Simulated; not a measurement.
# One crystal, many levels of theory: VBiO4 (I4_1/a), part 2 of 2

What gap does each level of theory give for VBiO4 (I4_1/a), and in what time?

Density functionals, hybrids and G0W0, plane waves, PAW. Known limits of the many-body steps: finite bands, screening cutoff and k mesh; no spin-orbit coupling in G0W0; no spin polarisation.

So far. Step 8 (PBE0 on the 4×4×4 mesh): Over mesh and listed points the gap is 3.918 eV, from k = (0.000, 0.000, 0.350) to k = (0.167, -0.167, -0.333). The least direct gap found is 4.018 eV, at k = (-0.239, 0.239, 0.239). On the 4×4×4 mesh alone the same run gives 4.054 eV, so that mesh misses an edge of PBE0: 4.054 − 3.918 = +0.136 eV. PBE0 against HSE06: 3.918 − 3.204 = +0.714 eV, with the same mesh, files and cutoff, and both edges at the same k points.

In doubt: masses and optical values from hybrid runs of this build are listed as unsure (step 10), which bears on the screening that GW takes from such a start.

## Step 10: G0W0@HSE06, 4×4×4 mesh, 833 empty bands, screening to 180 eV, PAW set soft_1 files

This step: G0W0 on HSE06, plane waves, PAW; PAW set soft_1.

Contents of input.yaml:

```yaml
crystal:
  lattice:
    - [-2.56105292, 2.56105292, 5.7960647]
    - [2.56105292, -2.56105292, 5.7960647]
    - [2.56105292, 2.56105292, -5.7960647]
  atoms:
    - { symbol: V, position: [0.5, 0.5, 0.0] }
    - { symbol: V, position: [0.25, 0.75, 0.5] }
    - { symbol: Bi, position: [0.0, 0.0, 0.0] }
    - { symbol: Bi, position: [0.75, 0.25, 0.5] }
    - { symbol: O, position: [0.17085109, 0.56190276, 0.89100626] }
    - { symbol: O, position: [0.31190276, 0.9208965, 0.89105167] }
    - { symbol: O, position: [0.02984483, 0.42085109, 0.10894833] }
    - { symbol: O, position: [0.6708965, 0.27984483, 0.10899374] }
    - { symbol: O, position: [0.0791035, 0.97015517, 0.39100626] }
    - { symbol: O, position: [0.72015517, 0.82914891, 0.39105167] }
    - { symbol: O, position: [0.57914891, 0.68809724, 0.60899374] }
    - { symbol: O, position: [0.43809724, 0.3291035, 0.60894833] }
kpoints:
  mp_grid: { grid: [4, 4, 4] }
hamiltonian:
  xc: hse06
  pseudopotentials: { kind: paw, paw: { folder: soft_1 } }
scf:
  occupations: { method: fixed }
gw:
  n_empty_bands: 833
  ecut_chi: 180.0
  qp_bands: [v4, c4]
  qp_kpoints: band_edges
  screening: { model: contour_deformation }
```

Run with:

```bash
dft run input.yaml --threads 2 --pin off --max-ram 92160MiB --backend cuda --events-out ev --progress --plain --runs-dir out --devices 1 --max-vram 13GiB
```

Wall time 5.1 min (1 × NVIDIA H100 80GB HBM3 (shared by 6 runs) with 2 threads of AMD EPYC 7R13 (Zen 3), shared host); peak memory 4.2 GiB; 7.1 min of CPU time.

This step gave:

```
bands summed                                    : 885
RPA ε∞ on this mesh (eigenvalues)               : 4.703, 5.384, 5.384
plane waves in the screening matrix             : 841
G0W0 gap over the corrected points              : 3.735 eV
k of the valence top                            : 0.25, -0.25, 0.25
k of the conduction bottom                      : 0.25, -0.25, 0.25
starting gap on the mesh                        : 3.339 eV
Z at the valence top                            : 0.7742
Z at the conduction bottom                      : 0.7547
least direct G0W0 gap over the corrected points : 3.735 eV
```

Over all 14 irreducible mesh points the G0W0 gap is 3.735 eV, direct, at k = (0.250, -0.250, 0.250). The HSE06 gap of this run on the mesh is 3.339 eV. The two states that bound the G0W0 gap lie that far apart at the start, so the correction of the gap is 3.735 − 3.339 = +0.396 eV. G0W0@HSE06 against G0W0@PBE with 885 bands: 3.735 − 3.557 = +0.178 eV. Mesh, set of files and cutoffs are the same, but the valence top and conduction bottom lie at other k points, so this need not be the shift of one pair of states.

## Step 11: All levels together

Each gap is the least one over the points named; times are wall times on shared hosts, not benchmarks. A G0W0 time includes the run's own self-consistent start. Runs with listed points see these and the mesh alone, so an edge that moves elsewhere is missed. Rows marked * are further runs, not shown as steps, whose inputs differ from the G0W0 step on the same start in the columns given; solver thresholds can differ too.

```csv
level,mesh,"files, cutoff","bands summed, screening",points,gap (eV),valence top,conduction bottom,least direct gap (eV),time
LDA,6×6×6,"soft_1 PAW, 420 eV",-,mesh and listed points,2.066,"(0.000, 0.000, 0.350)","(0.167, -0.167, -0.333)",2.149,11 s
PBEsol,6×6×6,"soft_1 PAW, 420 eV",-,mesh and listed points,2.081,"(0.000, 0.000, 0.350)","(0.167, -0.167, -0.333)",2.168,11 s
PBE,6×6×6,"soft_1 PAW, 420 eV",-,mesh and path,2.108,"(0.000, 0.000, 0.350)","(0.167, -0.167, -0.333)",2.196,18 s
PBE+SOC,6×6×6,"soft_1 PAW, 420 eV",-,mesh and listed points,1.974,"(0.000, 0.000, 0.350)","(0.167, -0.167, -0.333)",2.068,17 s
r2SCAN,6×6×6,"soft_1 PAW, 500 eV",-,mesh and listed points,2.345,"(0.000, 0.000, 0.350)","(0.167, -0.167, -0.333)",2.441,10 s
HSE06,4×4×4,"soft_1 PAW, 420 eV",-,mesh and listed points,3.204,"(0.000, 0.000, 0.350)","(0.167, -0.167, -0.333)",3.305,81 s
PBE0,4×4×4,"soft_1 PAW, 420 eV",-,mesh and listed points,3.918,"(0.000, 0.000, 0.350)","(0.167, -0.167, -0.333)",4.018,73 s
G0W0@PBE*,4×4×4,"soft_1 PAW, 420 eV","189, 54 eV",all 14 irreducible mesh points,3.622,"(0.250, -0.250, 0.250)","(0.000, -0.500, 0.000)",3.623,24 s
G0W0@PBE*,4×4×4,"soft_1 PAW, 420 eV","439, 108 eV",all 14 irreducible mesh points,3.492,"(0.000, 0.250, 0.250)","(0.000, -0.500, 0.000)",3.493,55 s
G0W0@PBE,4×4×4,"soft_1 PAW, 420 eV","885, 180 eV",all 14 irreducible mesh points,3.557,"(0.000, 0.250, 0.250)","(0.000, -0.500, 0.000)",3.559,4.4 min
G0W0@HSE06,4×4×4,"soft_1 PAW, 420 eV","885, 180 eV",all 14 irreducible mesh points,3.735,"(0.250, -0.250, 0.250)","(0.250, -0.250, 0.250)",3.735,5.1 min
```

## Step 12: Outcome

| Property | Result |
| --- | --- |
| LDA, over mesh and listed points | 2.066 eV |
| PBEsol, over mesh and listed points | 2.081 eV |
| PBE, over mesh and path | 2.108 eV |
| PBE+SOC, over mesh and listed points | 1.974 eV |
| r2SCAN, over mesh and listed points | 2.345 eV |
| HSE06, over mesh and listed points | 3.204 eV |
| PBE0, over mesh and listed points | 3.918 eV |
| G0W0@PBE (885 bands, 4×4×4), over all 14 irreducible mesh points | 3.557 eV |
| G0W0@HSE06, over all 14 irreducible mesh points | 3.735 eV |
| known limits | finite bands, screening cutoff and k mesh; no spin-orbit coupling in G0W0; no spin polarisation |

In words: The rows run from 1.974 eV (PBE+SOC) to 3.918 eV (PBE0). They differ in mesh, plane-wave cutoff, bands and screening cutoff of G0W0 and the points over which the gap was sought as well as in level, so only pairs that share these are like for like. PBEsol against LDA: 2.081 − 2.066 = +0.015 eV, with the same mesh, files and cutoff, and both edges at the same k points. PBE against PBEsol: 2.108 − 2.081 = +0.027 eV, with the same mesh, files and cutoff, and both edges at the same k points. PBE+SOC against PBE: 1.974 − 2.108 = −0.134 eV, with the same mesh, set of files (read in its fully relativistic form for the spin-orbit run) and cutoff, and both edges at the same k points. The spin-orbit run sees mesh and listed points alone, so its gap is an upper bound: the coupling can move an edge off these points, and the change over the zone, its sign included where it is small, is not known. PBE0 against HSE06: 3.918 − 3.204 = +0.714 eV, with the same mesh, files and cutoff, and both edges at the same k points. G0W0@PBE (885 bands, 4×4×4) moves the gap of its own start on the mesh by 3.557 − 2.217 = +1.340 eV, between the same two levels. Over mesh and path, PBE puts the valence top at k = (0.000, 0.000, 0.350) and conduction bottom at k = (0.167, -0.167, -0.333), where no G0W0 correction was computed. The G0W0 gap over the whole zone is therefore not known from this run; at its settings it can only be equal to or under the 3.557 eV found, and no correction is carried over from another point. For the start itself the gap is 2.108 eV over mesh and path and 2.217 eV on the mesh of the G0W0 run, in runs that differ in mesh (6×6×6 and 4×4×4). G0W0@HSE06 moves the gap of its own start on the mesh by 3.735 − 3.339 = +0.396 eV, between the same two levels. Over mesh and listed points, HSE06 puts the valence top at k = (0.000, 0.000, 0.350) and conduction bottom at k = (0.167, -0.167, -0.333), where no G0W0 correction was computed. The G0W0 gap over the whole zone is therefore not known from this run; at its settings it can only be equal to or under the 3.735 eV found, and no correction is carried over from another point. For the start itself the gap is 3.204 eV over mesh and listed points and 3.339 eV on the mesh of the G0W0 run. What spin-orbit coupling does to the G0W0 levels was not computed, so no sum with the G0W0 gap is formed. For G0W0@PBE: from 189 bands and 54 eV to 885 bands and 180 eV the gap moves by 3.557 − 3.622 = −0.065 eV (rung by rung 3.622, 3.492, 3.557 eV); bands and screening cutoff rise together, so their parts are not told apart. The states that bound the gap change along the series, so no limit is drawn and it is not known. The other G0W0 rows are shown at one basis each (885 bands), so their distance from the limit is not known here. The G0W0 runs are scalar-relativistic. The runs have no spin polarisation, and the cell holds V; whether a magnetic state lies lower is not shown here. Where d states form a band edge, one-shot GW is known to depend on its start; the orbital character of the edges was not analysed here. No pair of G0W0 runs that differ in the mesh alone is shown (4×4×4 is a supercell whose nearest images lie 20 Å apart), so the error from the mesh is not known here. G0W0@PBE runs of this series with other atomic data on the same mesh, not shown as steps, give 3.502 eV (hard PAW, 930 eV, 1296 bands, screening to 234 eV); where bands and cutoffs differ too, the part of the files is not isolated. Failed or unusable runs of this series, left out of the table: G0W0@PBEsol (4×4×4 mesh, soft_1 PAW files, 420 eV, 833 empty bands) reached its time limit after 2.5 min.

[Paths, hosts, dates, memory and timing lines, banners, echoed tables and standing remarks are left out of the program output.]

[Logs are printed without paths, hosts, clocks, repeated set-up lines and the standing remarks that a program may print on its own settings, such as how far it seeks lower states.]

[Runs of the session that timed out or met a known fault of the program may be left out.]

[Cells called generated may have been cut or substituted from an entry of the Crystallography Open Database or the Materials Project.]

[Hosts, paths, dates, database ids (printed as entryN), source tags and the programs' standing remarks are cut or masked in the printed files.]

[Where an RPA ε∞ is given, it is that of the G0W0 mesh and is not shown converged in it. Names of k-points follow the symmetry that the program found, which can be lower than the space group named. Band edges on a path are those of the sampled points; other points can move an edge, and change direct to indirect where valleys lie close.]

[Hybrid gaps are those of their k-mesh and are not shown converged in it.]
